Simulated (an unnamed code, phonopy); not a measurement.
# K (Im-3m): thermal expansion from first principles, part 3 of 4

Aim: the lattice, expansion, heat capacity and bulk modulus of K as it warms.

What experiment has found for this phase:
- heat capacity C_P per formula unit 29.4 J/mol/K near room temperature (given in “High-Throughput Prediction of Finite-Temperature Properties using the Quasi-Harmonic Approximation”, 2016, arXiv:1603.06924)

unnamed code; DFT PBEsol, scalar-relativistic, plane waves, PAW.

So far. Step 2 (A first coarse run): The start is under 0.0082 GPa at this level and looks like a metal on this mesh. Step 4 (Relaxing to small residual forces and stress): The residual pressure is -9.5e-6 GPa, small enough for phonons. The relaxed cell has a = 5.215 Å (conventional setting).

The database entry behind the starting cell lists a temperature near 5 K, so it need not match the best structure at ambient conditions.

## Step 6: Phonons on strained cells, cutoff 487.2 eV, k-mesh 8×8×8

The study relaxes the crystal at several strains, solves the phonons on some of them and minimises the free energy at each temperature (static energy, vibrations, the electrons in a metal, and PV under a set pressure); the q-mesh sets how far the force constants reach.

input.yaml

```yaml
crystal:
  lattice:
    - [-2.607429736, 2.607429736, 2.607429736]
    - [2.607429736, -2.607429736, 2.607429736]
    - [2.607429736, 2.607429736, -2.607429736]
  atoms:
    - { symbol: K, position: [0.0, 0.0, 0.0] }
kpoints:
  mp_grid: { grid: [8, 8, 8] }
hamiltonian:
  xc: pbesol
scf:
  occupations: { method: methfessel_paxton, width: 0.2 }
output:
  eigenvalues: true
phonons:
  method: dfpt
  qmesh: [4, 4, 4]
  temperatures: { t_max: 300.0, t_step: 25 }
  thermal_expansion: {}
```

Run with:

```
$ dft run input.yaml --threads 4 --pin off --max-ram 8192MiB --backend cpu --events-out ev --progress --plain --runs-dir out
```

Numbers of over 12 decimals in the logs are rounded to 6 here.

Output:

```text
[...]
Crystal: 1 atoms, lattice volume = 70.908 Å³
Basis set: ecut = 487.2 eV, 1745 PW (Γ), exchange–correlation on 72×72×72 points (8 copies of the dense FFT grid, shifted against one another)
Bands: 9, of which v1, the nominal top of the filled ones, is band 5 counted from 1 (4 counted from 0)
Symmetry: 48 space group operations
[...]
k-points: 29 of 512
[...]
SCF iter   1: F=—  HF=-1516.022984 eV  |F-HF|=—  |Δ(HF+E_count)|=         —  Δρ=1.23e-3  dr2=5.89e-4  ethr=1.77e-3  ⟨swp⟩=4.9  Hψ=1833  notcnv=0
[...]
SCF iter   6: F=-1516.022597 eV  HF=-1516.022597 eV  |F-HF|=5.91e-12  |Δ(HF+E_count)|=  1.33e-10  S|Δr|=    0.00e0  Δρ=1.10e-7  dr2=7.90e-12  ethr=1.00e-12  ⟨swp⟩=6.1  Hψ=1168  notcnv=0
SCF 1 converged in 6 iterations: F = -1516.022597 eV  dr2 = 7.90e-12
[...]
relax step   1: F+E_penalty+E_count = -1516.02259708 eV  Δ(F+E_penalty+E_count) = +0.000e0 eV  max|allowed force component| = 0.000e0 eV/Å  Δτ_max = 0.0000 Å  (6 SCF iters, accepted)
SCF converged after 6 iterations
[...]
Free energy (F): -1516.022597 eV
[...]
Internal energy: -1516.018757 eV  (E = F + TS)
E sigma→0 (E₀):  -1516.021637 eV
Entropy (-TS):   -0.003840 eV (-3.840 meV/atom)
Fermi energy:    1.888959 eV
[...]
--- Stress (GPa, compression-positive) ---
        0.010387       0.000000       0.000000
       -0.000000       0.010387      -0.000000
       -0.000000      -0.000000       0.010387
  P = ⅓ Tr σ = 0.0104 GPa (0.104 kbar)
--- Band table (eV; the first three rows and the last of 29) ---
[...]
── thermal expansion: 3 new cells, 3 in all ──
thermal expansion: relaxation of cell 2
thermal expansion: relaxation of cell 3
── thermal expansion: 2 new cells, 5 in all ──
thermal expansion: relaxation of cell 4
thermal expansion: lower-state search of cell 4
thermal expansion: electrons of cell 4
thermal expansion: phonons of cell 4
thermal expansion: relaxation of cell 5
thermal expansion: electrons of cell 1
thermal expansion: electrons of cell 2
thermal expansion: electrons of cell 3
thermal expansion: electrons of cell 5
thermal expansion: phonons of cell 5
── thermal expansion: 7 new cells, 12 in all ──
thermal expansion: relaxation of cell 6
thermal expansion: relaxation of cell 7
thermal expansion: relaxation of cell 8
thermal expansion: relaxation of cell 9
thermal expansion: relaxation of cell 10
thermal expansion: relaxation of cell 11
thermal expansion: relaxation of cell 12
thermal expansion: electrons of cell 6
thermal expansion: electrons of cell 7
thermal expansion: electrons of cell 8
thermal expansion: electrons of cell 9
thermal expansion: electrons of cell 10
thermal expansion: electrons of cell 11
thermal expansion: electrons of cell 12
thermal expansion: phonons of cell 6
thermal expansion: phonons of cell 7
thermal expansion: phonons of cell 8
thermal expansion: phonons of cell 9
--- Relaxed structure (1 steps of the walk, 1 accepted, 0 SCFs on fresh bases) ---
  F+E_penalty+E_count = -1516.02259708 eV   max|allowed force component| = 0.000e0 eV/Å
  atoms:
    - { symbol: K, position: [0.0, 0.0, 0.0] }
--- Thermal expansion: 12 cells in 3 rounds, 0 GPa ---
  no lower state was reached at cell 4; its state was not examined: fill_not_monotonic
  without vibrations: a 4.52038, b 4.52038, c 4.52038 Å, V 71.1054 Å³, B 3.71 GPa
  at 0 K: a 4.53151, b 4.53151, c 4.53151 Å, V 71.6320 Å³, B 3.64 GPa
  zero-point expansion: a +0.246, b +0.246, c +0.246, V +0.741 %
      T/K        a/Å        b/Å        c/Å       V/Å³ | expansion of a, b, c, V (1e-6/K)   | that of V in the mean from 25 °C | C_P, C_V (J/mol K of the cell) | B_T, B_S (GPa)
     0.00    4.53151    4.53151    4.53151    71.6320 |    0.00    0.00    0.00    0.00 |  196.96 |     0.000     0.000 |     3.64     3.64
    50.00    4.53843    4.53843    4.53843    71.9608 |   56.14   56.14   56.14  168.41 |  219.23 |    21.031    20.813 |     3.55     3.59
   100.00    4.55280    4.55280    4.55280    72.6462 |   67.82   67.82   67.82  203.45 |  229.09 |    24.589    23.972 |     3.41     3.50
   150.00    4.56891    4.56891    4.56891    73.4205 |   73.27   73.27   73.27  219.80 |  237.74 |    25.751    24.707 |     3.26     3.40
   200.00    4.58623    4.58623    4.58623    74.2586 |   78.08   78.08   78.08  234.25 |  246.64 |    26.552    25.030 |     3.10     3.29
   250.00    4.60475    4.60475    4.60475    75.1619 |   83.21   83.21   83.21  249.63 |  256.25 |    27.302    25.230 |     2.94     3.18
   298.15    4.62385    4.62385    4.62385    76.1008 |   88.82   88.82   88.82  266.45 |       - |    28.069    25.378 |     2.77     3.07
   300.00    4.62461    4.62461    4.62461    76.1384 |   89.05   89.05   89.05  267.15 |  266.86 |    28.100    25.384 |     2.77     3.06
  the static fit leaves 0.000 meV an atom of the energies and, of the stresses, 0.000 GPa of each cell's largest along a strain (root mean squares over the cells), whose Pulay part it has at -0.000 GPa
  vibrations' free energy: its fit leaves 0.0000 meV an atom at the most
  the electrons' free energy at temperature is in it; its fit leaves 0.0000 meV an atom at the most
  free energies summed between the sampled wave vectors
  estimated error of the fitted expansion in any direction: up to 0.105e-6/K, at 300 K (an estimate, not a bound: it was exceeded on models of known expansion)
  by sums over the sampled wave vectors an expansion of the volume parts by up to 1.88e-6/K
  by a static energy of one degree less an expansion of the volume parts by up to 0.32e-6/K
```

Run time: 7 min. Hardware: 4 threads of Arm Neoverse V1, shared host; peak memory 1.2 GiB.

Numbers from this step:

```yaml
pressure: 0.01039 GPa
volume_expansion_coefficient_at_298_k: 266.4 1e-6/K
c_p_at_298_k: 28.07 J/mol-atom/K
entropy_at_298_k: 64.77 J/mol-atom/K
isothermal_bulk_modulus_at_298_k: 2.773 GPa
grueneisen_parameter_at_298_k: 1.334
volume_at_298_k: 76.10 Å³/atom
principal_linear_expansion_coefficients_at_298_k: 88.82, 88.82, 88.82 1e-6/K
```

Strained cells of the study; zero-point energy where phonons were solved; the pressures are stresses at a fixed cutoff and can carry an offset from the finite basis. Expansion cells, by row:

```
cell  |a| (Å)  |b| (Å)  |c| (Å)  V (Å³/atom)  E - E_lowest (meV/atom)  pressure, compression positive (GPa)  gap (eV)  zero-point energy (meV/atom)
   1    4.516    4.516    4.516        70.91                    0.006                                  0.01         -                             -
   2    4.552    4.552    4.552        72.62                    0.362                                -0.075         -                             -
   3     4.48     4.48     4.48        69.23                    0.595                                 0.104         -                             -
   4    4.521    4.521    4.521        71.12                        0                                -0.001         -                         9.496
   5    4.543    4.543    4.543        72.19                    0.186                                -0.055         -                         9.315
   6    4.574    4.574    4.574        73.67                    1.011                                -0.123         -                         9.071
   7    4.601    4.601    4.601        74.98                    2.245                                -0.178         -                          8.86
   8    4.628    4.628    4.628        76.31                    3.945                                 -0.23         -                         8.648
   9    4.655    4.655    4.655        77.67                    6.096                                -0.278         -                         8.438
  10    4.476    4.476    4.476        69.02                    0.742                                 0.117         -                             -
  11    4.498    4.498    4.498        70.06                    0.182                                 0.056         -                             -
  12    4.693    4.693    4.693        79.55                    9.707                                -0.337         -                             -
```

Quasi-harmonic; a, b, c are the run's own cell vectors. Expansion, by row:

```
T (K)  a (Å)  b (Å)  c (Å)  alpha (deg)  beta (deg)  gamma (deg)  cell volume (Å³/cell)  alpha_a (1e-6/K)  alpha_b (1e-6/K)  alpha_c (1e-6/K)  alpha_V (1e-6/K)  C_P (J/mol-atom/K)  C_V (J/mol-atom/K)  S (J/mol-atom/K)  B_T (GPa)  B_S (GPa)  Grueneisen  extrapolation  fit error (1e-6/K)
    0  4.532  4.532  4.532        109.5       109.5        109.5                  71.63                 0                 0                 0                 0                   0                   0                 0       3.64       3.64           -              0                   0
   25  4.533  4.533  4.533        109.5       109.5        109.5                  71.71             34.39             34.39             34.39             103.2               13.25               13.21             8.029       3.62       3.63        1.22              0                0.01
   50  4.538  4.538  4.538        109.5       109.5        109.5                  71.96             56.14             56.14             56.14             168.4               21.03               20.81             20.17       3.55       3.59       1.246              0                0.02
   75  4.545  4.545  4.545        109.5       109.5        109.5                  72.29             63.76             63.76             63.76             191.3               23.48               23.07             29.23       3.48       3.55       1.257              0                0.03
  100  4.553  4.553  4.553        109.5       109.5        109.5                  72.65             67.82             67.82             67.82             203.4               24.59               23.97             36.16       3.41        3.5       1.266              0                0.03
  125  4.561  4.561  4.561        109.5       109.5        109.5                  73.03             70.74             70.74             70.74             212.2               25.26               24.43             41.72       3.33       3.45       1.274              0                0.03
  150  4.569  4.569  4.569        109.5       109.5        109.5                  73.42             73.27             73.27             73.27             219.8               25.75               24.71             46.37       3.26        3.4       1.281              0                0.03
  175  4.577  4.577  4.577        109.5       109.5        109.5                  73.83             75.67             75.67             75.67               227               26.17               24.89             50.37       3.18       3.34       1.289              0                0.05
  200  4.586  4.586  4.586        109.5       109.5        109.5                  74.26             78.08             78.08             78.08             234.2               26.55               25.03             53.89        3.1       3.29       1.298              0                0.07
  225  4.595  4.595  4.595        109.5       109.5        109.5                   74.7             80.58             80.58             80.58             241.7               26.93               25.14             57.04       3.02       3.23       1.306              0                0.08
  250  4.605  4.605  4.605        109.5       109.5        109.5                  75.16             83.21             83.21             83.21             249.6                27.3               25.23              59.9       2.94       3.18       1.315              0                0.08
  275  4.614  4.614  4.614        109.5       109.5        109.5                  75.64             86.02             86.02             86.02             258.1               27.69               25.31             62.52       2.85       3.12       1.325              0                0.07
298.1  4.624  4.624  4.624        109.5       109.5        109.5                   76.1             88.82             88.82             88.82             266.4               28.07               25.38             64.77       2.77       3.07       1.334              0                 0.1
  300  4.625  4.625  4.625        109.5       109.5        109.5                  76.14             89.05             89.05             89.05             267.1                28.1               25.38             64.95       2.77       3.06       1.335              0                 0.1
```

The expansion coefficient by temperature; values in 1e-6/K:

```
temperature (K)  volume  principal 1
              0       0            0
             25     103         34.4
             50     168         56.1
             75     191         63.8
            100     203         67.8
            125     212         70.7
            150     220         73.3
            175     227         75.7
            200     234         78.1
            225     242         80.6
            250     250         83.2
            275     258         86.0
            298     266         88.8
            300     267         89.0
```

At 298 K the volume expansion is 266 × 10⁻⁶/K and B_T is 2.77 GPa. The program raised the cutoff to 487.2 eV by itself: with no cutoff typed, the study takes about 1.16 times the default for its relaxations and scales it with the volume for the phonons.

## Step 7: Free-energy fit

This step: DFT PBEsol, scalar-relativistic, plane waves, PAW (phonopy 4.10.0).

Energy (each curve on its own zero) against volume; values in meV/atom:

```
volume (Å³/atom)  static  F at 0 K  F at 300 K
           71.12       0      0.52        4.42
           72.19    0.19      0.53        3.14
           73.67    1.01      1.11        1.93
           74.98    2.25      2.13        1.35
           76.31    3.95      3.62         1.2
           77.67     6.1      5.56        1.45
```

Phonopy-qha, vinet fit of F(V) at each temperature. Qha vinet, by row:

```
T (K)  fitted volume (Å³/atom)  alpha_V (1e-6/K)  B_T (GPa)  C_P (J/mol-atom/K)  Grueneisen
   75                    72.29             189.7       3.48               23.73       1.254
  100                    72.65             202.9       3.41               24.78       1.272
  125                    73.03               212       3.33               25.39       1.285
  150                    73.42             219.8       3.26               25.85       1.296
  175                    73.83               227       3.18               26.25       1.306
  200                    74.26             234.3        3.1               26.61       1.317
  225                     74.7             241.8       3.02               26.97       1.329
  250                    75.16             249.8       2.94               27.34       1.341
  275                    75.64             258.2       2.85               27.73       1.353
```

Table of volume expansion coefficient by temperature; values in 1e-6/K:

```
temperature (K)  phonopy-qha, Vinet  unnamed's own study
           75.0                 190                 191
          100.0                 203                 203
          125.0                 212                 212
          150.0                 220                 220
          175.0                 227                 227
          200.0                 234                 234
          225.0                 242                 242
          250.0                 250                 250
          275.0                 258                 258
```

## Step 8: Relaxing at another setting

The functional, the potentials or the cutoff change, so the crystal is relaxed again at the new setting.

This step: DFT PBEsol, scalar-relativistic, plane waves, PAW (unnamed code).

input.yaml, the sections that differ from step 6:

```yaml
kpoints:
  mp_grid: { grid: [12, 12, 12] }
output:
  forces: true
  stress: true
  eigenvalues: true
basis:
  ecutwfc: 320.0
relax:
  adjacent_minimum: "off"
  f_tol: 0.001
  max_steps: 60
  cell: { stress_tol: 0.01 }
# crystal, hamiltonian, scf: as in step 6
# phonons: removed
```

Output:

```text
Warning: basis.ecutwfc = 320 eV is below the records' recommended 420 eV, and the density's cutoff is lower with it unless basis.ecutrho_ratio is high enough to keep the records' density cutoff: compare with a run at a higher cutoff
[...]
Crystal: 1 atoms, lattice volume = 70.908 Å³
[...]
P = ⅓ Tr σ = -0.0001 GPa (-0.001 kbar)
--- Band table (eV; the first three rows and the last of 72) ---
[...]
--- Relaxed structure (1 steps of the walk, 1 accepted, 1 SCFs on fresh bases) ---
[...]
cell:  # Å, volume = 70.9084 Å³
    - [-2.607429736, 2.607429736, 2.607429736]
    - [2.607429736, -2.607429736, 2.607429736]
    - [2.607429736, 2.607429736, -2.607429736]
  atoms:
    - { symbol: K, position: [0.0, 0.0, 0.0] }
[key lines of the parts left out:]
SCF converged after 6 iterations
Free energy (F): -1516.022759 eV
Fermi energy:    1.851651 eV
```

The job ended after 1.3 s (4 threads; peak memory 0.31 GiB; 4.2 s of CPU time).

Little changed from the start: no atom moved by 0.005 Å and no cell edge by 0.1 %.

This step gave:

| Property | Result |
| --- | --- |
| pressure | -8.89e-5 GPa |

The residual pressure is -8.9e-5 GPa, small enough for phonons.

## Step 9: The quasi-harmonic study, cutoff 320 eV, k-mesh 12×12×12

The study relaxes the crystal at several strains, solves the phonons on some of them and minimises the free energy at each temperature (static energy, vibrations, the electrons in a metal, and PV under a set pressure); the q-mesh sets how far the force constants reach.

input.yaml, the sections that differ from step 8:

```yaml
output:
  eigenvalues: true
phonons:
  method: dfpt
  qmesh: [4, 4, 4]
  temperatures: { t_max: 300.0, t_step: 25 }
  thermal_expansion: {}
# crystal, kpoints, hamiltonian, scf, basis: as in step 8
# relax: removed
```

Output:

```text
[...]
Warning: basis.ecutrho_ratio = 4 (ecutrho = 1280 eV) is below the records' recommended 1680 eV
[...]
Crystal: 1 atoms, lattice volume = 70.908 Å³
Basis set: ecut = 320 eV, 935 PW (Γ), exchange–correlation on 54×54×54 points (8 copies of the dense FFT grid, shifted against one another)
[...]
300.00    4.62234    4.62234    4.62234    76.0264 |   91.35   91.35   91.35  274.04 |  273.72 |    28.221    25.382 |     2.75     3.06
[...]
vibrations' free energy: its fit leaves 0.0000 meV an atom at the most
[...]
free energies summed between the sampled wave vectors
[...]
the FFT grids of the static calculations differ: 27 × 27 × 27, 30 × 30 × 30
[key lines of the parts left out:]
SCF converged after 8 iterations
Free energy (F): -1516.022759 eV
Fermi energy:    1.851651 eV
P = ⅓ Tr σ = -0.0001 GPa (-0.001 kbar)
```

Run time: 11 min. Hardware: 4 threads; peak memory 1.7 GiB.

Changing the k-mesh (8×8×8 → 12×12×12) and the cutoff (487.2 → 320 eV) takes the volume expansion at 298 K from 266 to 273 × 10⁻⁶/K and B_T from 2.77 to 2.76 GPa.

[end of part 3 of 4]

[Logs are printed without paths, hosts, clocks, repeated set-up lines and the standing remarks that a program may print on its own settings, such as how far it seeks lower states.]

[Hosts, paths, dates, database ids (printed as entryN), source tags and the programs' standing remarks are cut or masked in the printed files.]

[A step with changed settings may run another functional than the one named; its input shows which.]

[Pressures of single members of a volume series are the stress at the run's cutoff; with an incomplete basis they can lie off −dE/dV of the same runs, and they are not shown converged.]
